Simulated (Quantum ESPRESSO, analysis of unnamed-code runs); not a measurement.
## Vibrations at H_P in BP (F-43m) from displaced atoms (Quantum ESPRESSO)

The cell holds 54 atoms: 27 B, 26 P and 1 H. Cell: a = 9.646 Å, b = 9.646 Å, c = 9.646 Å, α = 60.0°, β = 60.0°, γ = 60.0°. It derives from BP. Nearest the centre at fractional (0.250, 0.583, 0.583): H10 at 0.87 Å, B17 at 2.05 Å, B35 at 2.26 Å, B33 at 2.27 Å, B29 at 2.27 Å, P16 at 3.20 Å, P12 at 3.20 Å, P52 at 3.20 Å.

| Item | Value |
| --- | --- |
| method | Quantum ESPRESSO plane-wave DFT, PBE, JTH 2.0 PBE potentials; relaxation of all atoms of a defect supercell at fixed charge in a uniform background (and 2 further levels or steps) |
| program | Quantum ESPRESSO 7.5 and analysis of the unnamed code runs 0.2.0 |
| settings of one run | cutoff 544.228 eV, 114 bands, potential files P: P.GGA_PBE-JTH.UPF, H: H.GGA_PBE-JTH.UPF, B: B.GGA_PBE-JTH.UPF, valence P: 5.0, H: 1.0, B: 3.0 e, potential kinds P: paw, H: paw, B: paw |
| cost | 31 runs, 36 min in all on 4 MPI ranks of Intel Xeon Platinum 8175M at 2.50GHz (Skylake/Cascade Lake), shared host (the runs of this entry) |
| notes | The program’s warnings: negative rho. Limits: harmonic modes at zero temperature, one cell at the zone centre, and PBE’s own bond lengths, which move frequencies by a few per cent; hydrogen in a bridge or a short hydrogen bond is strongly anharmonic, and modes on the outer displaced atoms depend on the cut. |
| atoms displaced | 5 |
| highest modes | 2700, 938 (2 modes), 720 (2 modes), 575 cm⁻¹ |
| highest mode lies on | H10, share 0.92 |

The highest mode lies at 2700 cm⁻¹, with a share of 0.92 on H10. In the relaxed cell the nearest neighbours of H10 are B17 at 1.18 Å, P46 at 2.55 Å and P48 at 2.55 Å.

[Hosts, paths, dates, database ids (printed as entryN), source tags and the programs' standing remarks are cut or masked in the printed files.]
